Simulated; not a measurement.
**Magnetocrystalline anisotropy of CrTe2**

Aim: the direction that the moments of CrTe2 prefer, and how far the answer is converged.

Program: an electronic-structure code. Level of theory: PBEsol; plane-wave spin-polarised DFT, collinear, default PAW files, self-consistent single point. Results are calculated unless marked as measured.

Most raw output is cut from this account.

### Step 1. The structure

It takes space group P-3m1 (No. 164, trigonal). Conventional cell: a = 3.863 Å, b = 3.863 Å, c = 6.200 Å, α = 90.00°, β = 90.00°, γ = 120.00°. Cr has 6 Te at 2.71 Å nearest. Nearest to Te lie 3 Cr at 2.71 Å. Farther neighbours and most contacts between anions are not listed.

### Step 2. Self-consistent state

The anisotropy is taken about the ferromagnetic state from the start «ferro +», the lowest with moments of 4 typed orders that finished; other orders were not tried. Wavevectors q are in fractions of the reciprocal vectors of the smallest cell of the crystal, not of the conventional one.

input.yaml

```yaml
crystal:
  lattice:
    - [3.8632595901, 0.0, 0.0]
    - [-1.9316297951, 3.3456809465, 0.0]
    - [0.0, 0.0, 6.1995532122]
  atoms:
    - { symbol: Cr, position: [0.0, 0.0, 0.5], spin: 3.0 }
    - { symbol: Te, position: [0.33333333, 0.66666667, 0.25212453] }
    - { symbol: Te, position: [0.66666667, 0.33333333, 0.74787547] }
magnetization:
  spin_polarized: true
kpoints:
  mp_grid: { grid: [10, 10, 6] }
hamiltonian:
  xc: pbesol
scf:
  occupations: { method: fermi_dirac, width: 0.1 }
  lower_state_search: "off"
checkpoint:
  write: ground.run
  compress: false
  write_wavefunctions: false
  write_every: 100000
output:
  write_density: true
  write_potential: true
  elf: true
  volumetric_format: npy
```

On the command line:

```sh
dft run input.yaml --threads 4 --pin off --max-ram 8192MiB --backend cpu --events-out ev --progress --plain --runs-dir out
```

Elapsed: 5.8 s, on 4 threads of AMD EPYC 7R13 (Zen 3), shared host; peak memory 0.58 GiB.

Site moment by atom:

```
atom  site moment (μB)
 Cr1              2.70
 Te2             -0.15
 Te3             -0.15
```

### Step 3. Anisotropy on a 10×10×6 mesh

Without spin–orbit coupling the computed energy does not depend on the moments' direction. This run adds it in second variation and turns the moments along several directions.

input.yaml, the sections that differ from step 2:

```yaml
crystal:
  lattice:
    - [3.8632595901, 0.0, 0.0]
    - [-1.9316297951, 3.3456809465, 0.0]
    - [0.0, 0.0, 6.1995532122]
  atoms:
    - { symbol: Cr, position: [0.0, 0.0, 0.5], spin: 2.7 }
    - { symbol: Te, position: [0.33333333, 0.66666667, 0.25212453] }
    - { symbol: Te, position: [0.66666667, 0.33333333, 0.74787547] }
output:
  eigenstates:
    nscf_kmesh: { grid: [10, 10, 6] }
    top_band: c46
    magnetocrystalline_anisotropy: {}
checkpoint:
  read: ground.run
# magnetization, kpoints, hamiltonian, scf: as in step 2
```

The job ended after 35 s (4 threads; peak memory 0.69 GiB; 2.2 min of CPU time).

This step gave:

```
free energy               : -17152.6083 eV
magnetization             : 2.450 μB
symmetry operations       : 12
final state               : ferromagnetic
kernel scale              : 1.040
Goldstone residual        : 0.01369
uniaxial constants K1, K2 : -0.5628, -0.04124 meV
K1, K2 by tetrahedra      : -0.5543, -0.2332 meV
```

Force theorem, second variation; meV a cell from the first direction. Anisotropy, by row:

```
     x       y       z  energy (meV)  energy tetrahedra (meV)  beyond first order (meV)  spread (meV)  spread tetrahedra (meV)  on atom Cr1 (meV)  on atom Te2 (meV)  on atom Te3 (meV)
     0       0       1             0                        0                  0.006481             0                        0                  0                  0                  0
     1       0       0       -0.6043                  -0.7826                  0.002139         2.621                     4.97            0.08134             -0.471             -0.471
 0.866     0.5       0       -0.6038                  -0.7923                   0.00214         2.581                    4.964            0.08133            -0.4707            -0.4707
0.7071       0  0.7071       -0.2917                  -0.3348                  0.003788         1.402                    2.931            0.04108             -0.222             -0.222
0.6124  0.3535  0.7071       -0.2931                  -0.3144                  0.003808         1.518                    3.272            0.04027            -0.2241            -0.2241
```

Energies count from the first direction. The columns «spread» are the scatter between sub-meshes. A cell here is the cell of the run, with 3 atoms. «Beyond first order» is the run's estimate of what its approximation leaves out. The last columns give the parts found on single atoms, which need not add up to the whole.

The directions spread over 0.604 meV a cell, the easiest of those tried, (1.00, 0.00, 0.00), lying 90° from the conventional c axis. The largest of the run's measures of uncertainty (scatter between sub-meshes where computed, gap between the sums, terms beyond first order) is 4.97 meV.

### Step 4. Anisotropy on a 14×14×8 mesh

Differences of this size are sensitive to the sampling, so the pass is repeated on another mesh.

input.yaml: that of step 3 with these lines changed.

```diff
@@ -20,3 +20,3 @@
   eigenstates:
-    nscf_kmesh: { grid: [10, 10, 6] }
+    nscf_kmesh: { grid: [14, 14, 8] }
     top_band: c46
```

Wall time 50 s (4 threads); peak memory 1.1 GiB; 3.1 min of CPU time.

Numbers from this step:

| Item | Value |
| --- | --- |
| free energy | -17152.6083 eV |
| magnetization | 2.450 μB |
| symmetry operations | 12 |
| final state | ferromagnetic |
| kernel scale | 1.038 |
| Goldstone residual | 0.01380 |
| uniaxial constants K1, K2 | -1.024, 0.01598 meV |
| K1, K2 by tetrahedra | -1.305, 0.05268 meV |

Force theorem, second variation; meV a cell from the first direction. Anisotropy, by row:

```
     x       y       z  energy (meV)  energy tetrahedra (meV)  beyond first order (meV)  spread (meV)  spread tetrahedra (meV)  on atom Cr1 (meV)  on atom Te2 (meV)  on atom Te3 (meV)
     0       0       1             0                        0                  0.003549             0                        0                  0                  0                  0
     1       0       0        -1.008                   -1.253                   0.00248        0.9273                     2.59            0.07363            -0.2941            -0.2941
 0.866     0.5       0        -1.008                   -1.252                  0.002478        0.9339                    2.611            0.07358            -0.2941            -0.2941
0.7071       0  0.7071        -0.508                  -0.6396                   0.00258        0.5323                    1.692            0.03682            -0.1524            -0.1524
0.6124  0.3535  0.7071       -0.5091                  -0.6337                  0.002565        0.5299                    1.714            0.03686            -0.1553            -0.1553
```

The directions spread over 1.01 meV a cell, the easiest of those tried, (1.00, 0.00, 0.00), lying 90° from the conventional c axis. The largest of the run's measures of uncertainty (scatter between sub-meshes where computed, gap between the sums, terms beyond first order) is 2.61 meV.

### Step 5. Convergence

```
   mesh  range of energies (meV a cell)  easiest, from c (°)  time
10×10×6                           0.604                   90  35 s
14×14×8                            1.01                   90  50 s
```

### Step 6. Summary of results

| Property | Result |
| --- | --- |
| easiest direction tried | (1.00, 0.00, 0.00) or (0.87, 0.50, 0.00) |
| angle of the lowest from c | 90° |
| spread of the directions' energies | 1.01 meV a cell |

What this shows: On the finest mesh the easiest of the directions tried lies 90° from the c axis, and turning to the hardest one tried costs 1.01 meV a cell of 3 atoms; the run's largest measure of uncertainty is 2.61 meV. Between the last two meshes the direction of the smeared sum stays and the size goes from 0.604 to 1.01 meV, so the size is not converged. Both sums on all meshes give this direction, though the scatter between sub-meshes is large.

**Limits.** The anisotropy comes from the force theorem. The anisotropy from dipole–dipole forces, which matters for large moments, is not included. The cell is a computed entry of a database, at its computed volume; whether it is the phase that this substance takes at low temperature was not checked, so the results belong to this structure alone. The program's own search for lower states was off in the run that this rests on. This state has no gap, for one spin at least. Whether the real crystal is a metal was not checked: correlation or a distortion that this level or cell lacks can open a gap in such compounds.

[Logs and program files are shortened in this print: banners, set-up blocks, solver, clock and traceback lines can be left out without a mark of their own.]

[Logs are printed without paths, hosts, clocks, repeated set-up lines and the standing remarks that a program may print on its own settings, such as how far it seeks lower states.]

[Hosts, paths, dates, database ids (printed as entryN), source tags and the programs' standing remarks are cut or masked in the printed files.]

[Where a cell is said to come from a database of computed structures, the database is the Materials Project.]
